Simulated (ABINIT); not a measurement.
# Beyond one shot: GaN (P6_3mc), part 2 of 3

Aim: iterate the self-energy on GaN (P6_3mc) and follow the gap from cycle to cycle.

ABINIT 10.8.3; PBE and many-body steps on it, plane waves. Known limits of the many-body steps: not at the basis limit; no spin-orbit coupling; coarse k mesh.

So far. Step 4 (G0W0): The gap on the mesh goes from 1.99 eV to 2.72 eV, a correction of +0.72 eV. Step 5 (QSGW, cycle 1): Against G0W0 in ABINIT (3×3×2 mesh, 60 bands, screening to 108.8 eV, Godby-Needs plasmon pole), the gap moves by +0.146 eV.

The database entry behind the starting cell differs from later determinations by our own check (about 0.3 % short, ideal inner coordinate), so it need not match the best structure at ambient conditions.

## (6) Screening, 3×3×2 mesh, 60 bands, screening to 108.8 eV

This step: RPA screening on PBE, plane waves, norm-conserving pseudopotentials.

run.abi reads:

```
acell 3*1.0 Angstrom
rprim 
  3.179999999980 0.000000000005 0.000000000000
  -1.589999999994 2.753960784015 0.000000000000
  0.000000000000 0.000000000000 5.166000000000
ntypat 2
znucl 31 7
natom 4
typat 1 1 2 2
xred 
  0.333333333333 0.666666666667 0.000000000000
  0.666666666667 0.333333333333 0.500000000000
  0.333333333333 0.666666666667 0.375000000000
  0.666666666667 0.333333333333 0.875000000000
pp_dirpath "pseudos"
pseudos "Ga.upf, N.upf"
ecut 45
ngkpt 3 3 2
nshiftk 1
shiftk 0 0 0
kptopt 1
chksymbreak 0
istwfk *1
occopt 1
irdwfk 1
optdriver 3
nband 60
ecuteps 4
inclvkb 2
awtr 1
symchi 1
gwcalctyp 28
mbpt_sciss 1.124 eV
nqptdm 1
qptdm 
  0 0 0
indata_prefix "in"
outdata_prefix "out"
tmpdata_prefix "tmp"
```

Run with:

```
> OMP_NUM_THREADS=1 mpirun -n 8 abinit run.abi > log
```

The log of the run:

```text
.Version 10.8.3 of ABINIT. v10.8.2 released Aug 2026.

 Symmetries : space group P6_3 m c (#186); Bravais hP (primitive hexag.)
[... echo of the input left out ...]
== DATASET  1 ==================================================================
-   mpi_nproc: 8, omp_nthreads: 1 (-1 if OMP is not activated)

--- !DatasetInfo
iteration_state: {dtset: 1, }
dimensions: {natom: 4, nkpt: 6, mband: 60, nsppol: 1, nspinor: 1, nspden: 1, mpw: 4419, }
cutoff_energies: {ecut:  45.0, pawecutdg:  -1.0, }
electrons: {nelect:   5.20000000E+01, charge:   0.00000000E+00, occopt:   1.00000000E+00, tsmear:   1.00000000E-02, }

 SCREENING: Calculation of the susceptibility and dielectric matrices

 Based on a program developped by R.W. Godby, V. Olevano, G. Onida, and L. Reining.
 Incorporated in ABINIT by V. Olevano, G.-M. Rignanese, and M. Torrent.
.Using double precision arithmetic ; gwpc =  8

[... cell and pseudopotentials left out ...]
--------------------------------------------------------------------------------

 ==== K-mesh for the wavefunctions ====
 Number of points in the irreducible wedge :     6
[... list of points left out ...]
 Together with 12 symmetry operations and time-reversal symmetry
 yields    18 points in the full Brillouin Zone.

 ==== Q-mesh for the screening function ====
 Number of points in the irreducible wedge :     6
[... list of points left out ...]
 Together with 12 symmetry operations and time-reversal symmetry
 yields    18 points in the full Brillouin Zone.

 setmesh: FFT mesh size selected  =    24x   24x   40
          total number of points  =        23040

 vcoul_init : cutoff-mode = AUXILIARY_FUNCTION
 q-points for optical limit:   1
     1)      0.000010    0.000020    0.000030

 Dielectric matrix will be calculated only for some
 selected q points provided by the user through the input variables
 nqptdm and qptdm

- screening: taking advantage of time-reversal symmetry
- Maximum band index for partially occupied states nbvw = 26
- Remaining bands to be divided among processors   nbcw = 34
- Number of bands treated by each node ~4

 rdqps: reading QP wavefunctions of the previous step
        looking for file in_QPS
 file not found, 1st iteration initialized with KS eigenelements

 screening : performing a first self-consistency
 update of the energies in W by a scissor operator
 applying a scissor operator of [eV] :   1.124

 Number of electrons calculated from density =   52.0000; Expected =   52.0000
 average of density, n =  0.170321
 r_s =    1.1191
 omega_plasma =   39.8097 [eV]

 calculating chi0 at frequencies [eV] :
  1    0.000000E+00    0.000000E+00
  2    0.000000E+00    3.980974E+01

--------------------------------------------------------------------------------
  q-point number  1        q = ( 0.000000, 0.000000, 0.000000) [r.l.u.]
--------------------------------------------------------------------------------
[... chi0 elements left out ...]
 For q-point:  0.000010 0.000020 0.000030
  dielectric constant =   7.6081
  dielectric constant without local fields =   8.0554

  Average fulfillment of the sum rule on Im[epsilon] for q-point    1 :     24.38  [%]
[... wings left out ...]
== END DATASET(S) ==============================================================
================================================================================

 -outvars: echo values of variables after computation  --------
           etotal      0.0000000000E+00
            nband          60
             nkpt           6
          spgroup         186
 [... the other variables as echoed above ...]

 Calculation completed.
```

Wall time 4.4 s (8 MPI ranks of AMD EPYC 7B13 (Zen 3), shared host); peak memory 0.9 GiB; 34 s of CPU time.

Numbers from this step:

| Item | Value |
| --- | --- |
| ε∞ with local fields, on this mesh, along the program's q direction | 7.608 |
| the same without local fields | 8.055 |
| plasma frequency | 39.81 eV |
| plane waves in the screening matrix | 111 |

This screening uses the functional's bands under a rigid shift, the mean opening of the cycle before.

## (7) Screening, 3×3×2 mesh, 60 bands, screening to 108.8 eV

This step: RPA screening on PBE from quasiparticle energies and orbitals, plane waves, norm-conserving pseudopotentials.

Edit run.abi of step 6 so:

```diff
@@ -31,7 +31,11 @@
 symchi 1
+irdqps 1
 gwcalctyp 28
-mbpt_sciss 1.124 eV
-nqptdm 1
+nqptdm 5
 qptdm 
-  0 0 0
+  0.3333333333 0.0000000000 0.0000000000
+  0.3333333333 0.3333333333 0.0000000000
+  0.0000000000 0.0000000000 0.5000000000
+  0.3333333333 0.0000000000 0.5000000000
+  0.3333333333 0.3333333333 0.5000000000
 indata_prefix "in"
```

mrgscr.stdin reads:

```
2
merged
q0_SCR
out_SCR
1
```

Run with:

```
> OMP_NUM_THREADS=1 mpirun -n 8 abinit run.abi > log; mrgscr < mrgscr.stdin
```

The log of the run:

```text
.Version 10.8.3 of ABINIT. v10.8.2 released Aug 2026.

 Symmetries : space group P6_3 m c (#186); Bravais hP (primitive hexag.)
[... echo of the input left out ...]
== DATASET  1 ==================================================================
-   mpi_nproc: 8, omp_nthreads: 1 (-1 if OMP is not activated)

--- !DatasetInfo
iteration_state: {dtset: 1, }
dimensions: {natom: 4, nkpt: 6, mband: 60, nsppol: 1, nspinor: 1, nspden: 1, mpw: 4419, }
cutoff_energies: {ecut:  45.0, pawecutdg:  -1.0, }
[...]
q-point number  1        q = ( 0.333333, 0.000000, 0.000000) [r.l.u.]
--------------------------------------------------------------------------------
[... chi0 elements left out ...]
  Average fulfillment of the sum rule on Im[epsilon] for q-point    2 :     29.26  [%]

--------------------------------------------------------------------------------
  q-point number  2        q = ( 0.333333, 0.333333, 0.000000) [r.l.u.]
--------------------------------------------------------------------------------
[... chi0 elements left out ...]
  Average fulfillment of the sum rule on Im[epsilon] for q-point    3 :     27.05  [%]

 [... 3 further q-points ...]
```

The job ended after 4.9 s (8 MPI ranks; peak memory 0.91 GiB; 38 s of CPU time).

Numbers from this step:

* plasma frequency: 39.81 eV
* plane waves in the screening matrix: 111

This screening reads the quasiparticle levels of the cycle before.

## (8) QSGW, cycle 2

The corrected levels of the last cycle go back in.

This step: QSGW on PBE, plane waves, norm-conserving pseudopotentials.

Edit run.abi of step 7 so:

```diff
@@ -25,12 +25,10 @@
 irdwfk 1
-optdriver 3
+optdriver 4
 nband 60
-ecuteps 4
-inclvkb 2
-awtr 1
-symchi 1
-irdqps 1
 gwcalctyp 28
-nqptdm 5
-qptdm 
+ecutsigx 45
+symsigma 0
+nkptgw 6
+kptgw 
+  0.0000000000 0.0000000000 0.0000000000
   0.3333333333 0.0000000000 0.0000000000
@@ -40,2 +38,14 @@
   0.3333333333 0.3333333333 0.5000000000
+bdgw 
+  21 34
+  21 34
+  21 34
+  21 34
+  21 34
+  21 34
+ecuteps 4
+irdscr 1
+ppmodel 1
+irdqps 1
+rhoqpmix 0.3
 indata_prefix "in"
```

Run with:

```
> OMP_NUM_THREADS=1 mpirun -n 8 abinit run.abi > log
```

The log of the run:

```text
.Version 10.8.3 of ABINIT. v10.8.2 released Aug 2026.

 Symmetries : space group P6_3 m c (#186); Bravais hP (primitive hexag.)
[... echo of the input left out ...]
== DATASET  1 ==================================================================
-   mpi_nproc: 8, omp_nthreads: 1 (-1 if OMP is not activated)

--- !DatasetInfo
iteration_state: {dtset: 1, }
dimensions: {natom: 4, nkpt: 6, mband: 60, nsppol: 1, nspinor: 1, nspden: 1, mpw: 4419, }
cutoff_energies: {ecut:  45.0, pawecutdg:  -1.0, }
[...]
.  kptgw no:  4; Maximum DeltaE = (  -0.053  -0.001) for band index:  6
.  kptgw no:  5; Maximum DeltaE = (  -0.019  -0.002) for band index:  6
.  kptgw no:  6; Maximum DeltaE = (  -0.160   0.000) for band index: 11

== END DATASET(S) ==============================================================
================================================================================

 -outvars: echo values of variables after computation  --------
           etotal      0.0000000000E+00
            nband          60
             nkpt           6
          spgroup         186
 [... the other variables as echoed above ...]

 Calculation completed.
```

Run time: 20 s. Hardware: 8 MPI ranks; peak memory 1.9 GiB; 2.6 min of CPU time.

This step gave:

| Item | Value |
| --- | --- |
| quasiparticle gap on the mesh | 2.984 eV |
| gap of the density functional on the mesh | 1.995 eV |
| k of the valence top | 0, 0, 0 |
| k of the conduction bottom | 0, 0, 0 |
| least direct quasiparticle gap on the computed points | 2.984 eV |

Against the cycle before, the gap moves by +0.119 eV.

## (9) Screening, 3×3×2 mesh, 60 bands, screening to 108.8 eV

This step: RPA screening on PBE, plane waves, norm-conserving pseudopotentials.

run.abi reads:

```
acell 3*1.0 Angstrom
rprim 
  3.179999999980 0.000000000005 0.000000000000
  -1.589999999994 2.753960784015 0.000000000000
  0.000000000000 0.000000000000 5.166000000000
ntypat 2
znucl 31 7
natom 4
typat 1 1 2 2
xred 
  0.333333333333 0.666666666667 0.000000000000
  0.666666666667 0.333333333333 0.500000000000
  0.333333333333 0.666666666667 0.375000000000
  0.666666666667 0.333333333333 0.875000000000
pp_dirpath "pseudos"
pseudos "Ga.upf, N.upf"
ecut 45
ngkpt 3 3 2
nshiftk 1
shiftk 0 0 0
kptopt 1
chksymbreak 0
istwfk *1
occopt 1
irdwfk 1
optdriver 3
nband 60
ecuteps 4
inclvkb 2
awtr 1
symchi 1
gwcalctyp 28
mbpt_sciss 1.259 eV
nqptdm 1
qptdm 
  0 0 0
indata_prefix "in"
outdata_prefix "out"
tmpdata_prefix "tmp"
```

The log of the run:

```text
.Version 10.8.3 of ABINIT. v10.8.2 released Aug 2026.

 Symmetries : space group P6_3 m c (#186); Bravais hP (primitive hexag.)
[... echo of the input left out ...]
== DATASET  1 ==================================================================
-   mpi_nproc: 8, omp_nthreads: 1 (-1 if OMP is not activated)

--- !DatasetInfo
iteration_state: {dtset: 1, }
dimensions: {natom: 4, nkpt: 6, mband: 60, nsppol: 1, nspinor: 1, nspden: 1, mpw: 4419, }
cutoff_energies: {ecut:  45.0, pawecutdg:  -1.0, }
[...]
[... chi0 elements left out ...]
 For q-point:  0.000010 0.000020 0.000030
  dielectric constant =   7.4527
  dielectric constant without local fields =   7.8839

  Average fulfillment of the sum rule on Im[epsilon] for q-point    1 :     24.52  [%]
[... wings left out ...]
== END DATASET(S) ==============================================================
================================================================================

 -outvars: echo values of variables after computation  --------
           etotal      0.0000000000E+00
            nband          60
             nkpt           6
          spgroup         186
 [... the other variables as echoed above ...]

 Calculation completed.
```

The job ended after 4.6 s (8 MPI ranks; peak memory 1 GiB; 35 s of CPU time).

This step gave:

```
ε∞ with local fields, on this mesh, along the program's q direction : 7.453
the same without local fields                                       : 7.884
plasma frequency                                                    : 39.81 eV
plane waves in the screening matrix                                 : 111
```

This screening uses the functional's bands under a rigid shift, the mean opening of the cycle before.

## (10) Screening, 3×3×2 mesh, 60 bands, screening to 108.8 eV

This step: RPA screening on PBE from quasiparticle energies and orbitals, plane waves, norm-conserving pseudopotentials.

Edit run.abi of step 9 so:

```diff
@@ -31,7 +31,11 @@
 symchi 1
+irdqps 1
 gwcalctyp 28
-mbpt_sciss 1.259 eV
-nqptdm 1
+nqptdm 5
 qptdm 
-  0 0 0
+  0.3333333333 0.0000000000 0.0000000000
+  0.3333333333 0.3333333333 0.0000000000
+  0.0000000000 0.0000000000 0.5000000000
+  0.3333333333 0.0000000000 0.5000000000
+  0.3333333333 0.3333333333 0.5000000000
 indata_prefix "in"
```

mrgscr.stdin is that of step 7.

Run with:

```
> OMP_NUM_THREADS=1 mpirun -n 8 abinit run.abi > log; mrgscr < mrgscr.stdin
```

The log of the run:

```text
.Version 10.8.3 of ABINIT. v10.8.2 released Aug 2026.

 Symmetries : space group P6_3 m c (#186); Bravais hP (primitive hexag.)
[... echo of the input left out ...]
== DATASET  1 ==================================================================
-   mpi_nproc: 8, omp_nthreads: 1 (-1 if OMP is not activated)

--- !DatasetInfo
iteration_state: {dtset: 1, }
dimensions: {natom: 4, nkpt: 6, mband: 60, nsppol: 1, nspinor: 1, nspden: 1, mpw: 4419, }
cutoff_energies: {ecut:  45.0, pawecutdg:  -1.0, }
[...]
q-point number  1        q = ( 0.333333, 0.000000, 0.000000) [r.l.u.]
--------------------------------------------------------------------------------
[... chi0 elements left out ...]
  Average fulfillment of the sum rule on Im[epsilon] for q-point    2 :     29.27  [%]

--------------------------------------------------------------------------------
  q-point number  2        q = ( 0.333333, 0.333333, 0.000000) [r.l.u.]
--------------------------------------------------------------------------------
[... chi0 elements left out ...]
  Average fulfillment of the sum rule on Im[epsilon] for q-point    3 :     27.06  [%]

 [... 3 further q-points ...]
```

It took 5.1 s on 8 MPI ranks; peak memory 0.89 GiB.

Numbers from this step:

| Property | Result |
| --- | --- |
| plasma frequency | 39.81 eV |
| plane waves in the screening matrix | 111 |

This screening reads the quasiparticle levels of the cycle before.

## (11) QSGW, cycle 3

This step: QSGW on PBE, plane waves, norm-conserving pseudopotentials.

Edit run.abi of step 10 so:

```diff
@@ -25,12 +25,10 @@
 irdwfk 1
-optdriver 3
+optdriver 4
 nband 60
-ecuteps 4
-inclvkb 2
-awtr 1
-symchi 1
-irdqps 1
 gwcalctyp 28
-nqptdm 5
-qptdm 
+ecutsigx 45
+symsigma 0
+nkptgw 6
+kptgw 
+  0.0000000000 0.0000000000 0.0000000000
   0.3333333333 0.0000000000 0.0000000000
@@ -40,2 +38,14 @@
   0.3333333333 0.3333333333 0.5000000000
+bdgw 
+  21 34
+  21 34
+  21 34
+  21 34
+  21 34
+  21 34
+ecuteps 4
+irdscr 1
+ppmodel 1
+irdqps 1
+rhoqpmix 0.3
 indata_prefix "in"
```

Run with:

```
> OMP_NUM_THREADS=1 mpirun -n 8 abinit run.abi > log
```

The log of the run:

```text
.Version 10.8.3 of ABINIT. v10.8.2 released Aug 2026.

 Symmetries : space group P6_3 m c (#186); Bravais hP (primitive hexag.)
[... echo of the input left out ...]
== DATASET  1 ==================================================================
-   mpi_nproc: 8, omp_nthreads: 1 (-1 if OMP is not activated)

--- !DatasetInfo
iteration_state: {dtset: 1, }
dimensions: {natom: 4, nkpt: 6, mband: 60, nsppol: 1, nspinor: 1, nspden: 1, mpw: 4419, }
cutoff_energies: {ecut:  45.0, pawecutdg:  -1.0, }
[...]
.  kptgw no:  4; Maximum DeltaE = (   0.011   0.001) for band index:  5
.  kptgw no:  5; Maximum DeltaE = (   0.021  -0.002) for band index:  5
.  kptgw no:  6; Maximum DeltaE = (   0.031  -0.000) for band index:  6

== END DATASET(S) ==============================================================
================================================================================

 -outvars: echo values of variables after computation  --------
           etotal      0.0000000000E+00
            nband          60
             nkpt           6
          spgroup         186
 [... the other variables as echoed above ...]

 Calculation completed.
```

Wall time 20 s (8 MPI ranks); peak memory 1.9 GiB; 2.6 min of CPU time.

This step gave:

* quasiparticle gap on the mesh: 3.092 eV
* gap of the density functional on the mesh: 1.995 eV
* k of the valence top: 0, 0, 0
* k of the conduction bottom: 0, 0, 0
* least direct quasiparticle gap on the computed points: 3.092 eV

Against the cycle before, the gap moves by +0.108 eV.

## (12) Screening, 3×3×2 mesh, 60 bands, screening to 108.8 eV

This step: RPA screening on PBE, plane waves, norm-conserving pseudopotentials.

run.abi reads:

```
acell 3*1.0 Angstrom
rprim 
  3.179999999980 0.000000000005 0.000000000000
  -1.589999999994 2.753960784015 0.000000000000
  0.000000000000 0.000000000000 5.166000000000
ntypat 2
znucl 31 7
natom 4
typat 1 1 2 2
xred 
  0.333333333333 0.666666666667 0.000000000000
  0.666666666667 0.333333333333 0.500000000000
  0.333333333333 0.666666666667 0.375000000000
  0.666666666667 0.333333333333 0.875000000000
pp_dirpath "pseudos"
pseudos "Ga.upf, N.upf"
ecut 45
ngkpt 3 3 2
nshiftk 1
shiftk 0 0 0
kptopt 1
chksymbreak 0
istwfk *1
occopt 1
irdwfk 1
optdriver 3
nband 60
ecuteps 4
inclvkb 2
awtr 1
symchi 1
gwcalctyp 28
mbpt_sciss 1.375 eV
nqptdm 1
qptdm 
  0 0 0
indata_prefix "in"
outdata_prefix "out"
tmpdata_prefix "tmp"
```

The log of the run:

```text
.Version 10.8.3 of ABINIT. v10.8.2 released Aug 2026.

 Symmetries : space group P6_3 m c (#186); Bravais hP (primitive hexag.)
[... echo of the input left out ...]
== DATASET  1 ==================================================================
-   mpi_nproc: 8, omp_nthreads: 1 (-1 if OMP is not activated)

--- !DatasetInfo
iteration_state: {dtset: 1, }
dimensions: {natom: 4, nkpt: 6, mband: 60, nsppol: 1, nspinor: 1, nspden: 1, mpw: 4419, }
cutoff_energies: {ecut:  45.0, pawecutdg:  -1.0, }
[...]
[... chi0 elements left out ...]
 For q-point:  0.000010 0.000020 0.000030
  dielectric constant =   7.3264
  dielectric constant without local fields =   7.7449

  Average fulfillment of the sum rule on Im[epsilon] for q-point    1 :     24.63  [%]
[... wings left out ...]
== END DATASET(S) ==============================================================
================================================================================

 -outvars: echo values of variables after computation  --------
           etotal      0.0000000000E+00
            nband          60
             nkpt           6
          spgroup         186
 [... the other variables as echoed above ...]

 Calculation completed.
```

It took 4.4 s on 8 MPI ranks; peak memory 1 GiB; 34 s of CPU time.

Numbers from this step:

```
ε∞ with local fields, on this mesh, along the program's q direction : 7.326
the same without local fields                                       : 7.745
plasma frequency                                                    : 39.81 eV
plane waves in the screening matrix                                 : 111
```

This screening uses the functional's bands under a rigid shift, the mean opening of the cycle before.

## (13) Screening, 3×3×2 mesh, 60 bands, screening to 108.8 eV

This step: RPA screening on PBE from quasiparticle energies and orbitals, plane waves, norm-conserving pseudopotentials.

Edit run.abi of step 12 so:

```diff
@@ -31,7 +31,11 @@
 symchi 1
+irdqps 1
 gwcalctyp 28
-mbpt_sciss 1.375 eV
-nqptdm 1
+nqptdm 5
 qptdm 
-  0 0 0
+  0.3333333333 0.0000000000 0.0000000000
+  0.3333333333 0.3333333333 0.0000000000
+  0.0000000000 0.0000000000 0.5000000000
+  0.3333333333 0.0000000000 0.5000000000
+  0.3333333333 0.3333333333 0.5000000000
 indata_prefix "in"
```

mrgscr.stdin is that of step 10.

Run with:

```
> OMP_NUM_THREADS=1 mpirun -n 8 abinit run.abi > log; mrgscr < mrgscr.stdin
```

The log of the run:

```text
.Version 10.8.3 of ABINIT. v10.8.2 released Aug 2026.

 Symmetries : space group P6_3 m c (#186); Bravais hP (primitive hexag.)
[... echo of the input left out ...]
== DATASET  1 ==================================================================
-   mpi_nproc: 8, omp_nthreads: 1 (-1 if OMP is not activated)

--- !DatasetInfo
iteration_state: {dtset: 1, }
dimensions: {natom: 4, nkpt: 6, mband: 60, nsppol: 1, nspinor: 1, nspden: 1, mpw: 4419, }
cutoff_energies: {ecut:  45.0, pawecutdg:  -1.0, }
[...]
q-point number  1        q = ( 0.333333, 0.000000, 0.000000) [r.l.u.]
--------------------------------------------------------------------------------
[... chi0 elements left out ...]
  Average fulfillment of the sum rule on Im[epsilon] for q-point    2 :     29.27  [%]

--------------------------------------------------------------------------------
  q-point number  2        q = ( 0.333333, 0.333333, 0.000000) [r.l.u.]
--------------------------------------------------------------------------------
[... chi0 elements left out ...]
  Average fulfillment of the sum rule on Im[epsilon] for q-point    3 :     27.06  [%]

 [... 3 further q-points ...]
```

It took 5.2 s on 8 MPI ranks; peak memory 0.91 GiB.

Numbers from this step:

* plasma frequency: 39.81 eV
* plane waves in the screening matrix: 111

This screening reads the quasiparticle levels of the cycle before.

[end of part 2 of 3]

[Paths, hosts, dates, memory and timing lines, banners, echoed tables and standing remarks are left out of the program output.]

[Logs are printed without paths, hosts, clocks, repeated set-up lines and the standing remarks that a program may print on its own settings, such as how far it seeks lower states.]

[Runs of the session that timed out or met a known fault of the program may be left out.]

[Hosts, paths, dates, database ids (printed as entryN), source tags and the programs' standing remarks are cut or masked in the printed files.]

[G0W0 gaps are taken among the corrected bands and points alone; a level outside them can change the order at an edge.]

[Where the unnamed code stands beside ABINIT at settings called matched, ABINIT's density can come from a denser mesh and the files from another edition; pairs whose starting gaps differed by over 0.03 eV were left out, so agreement reads better than it is.]
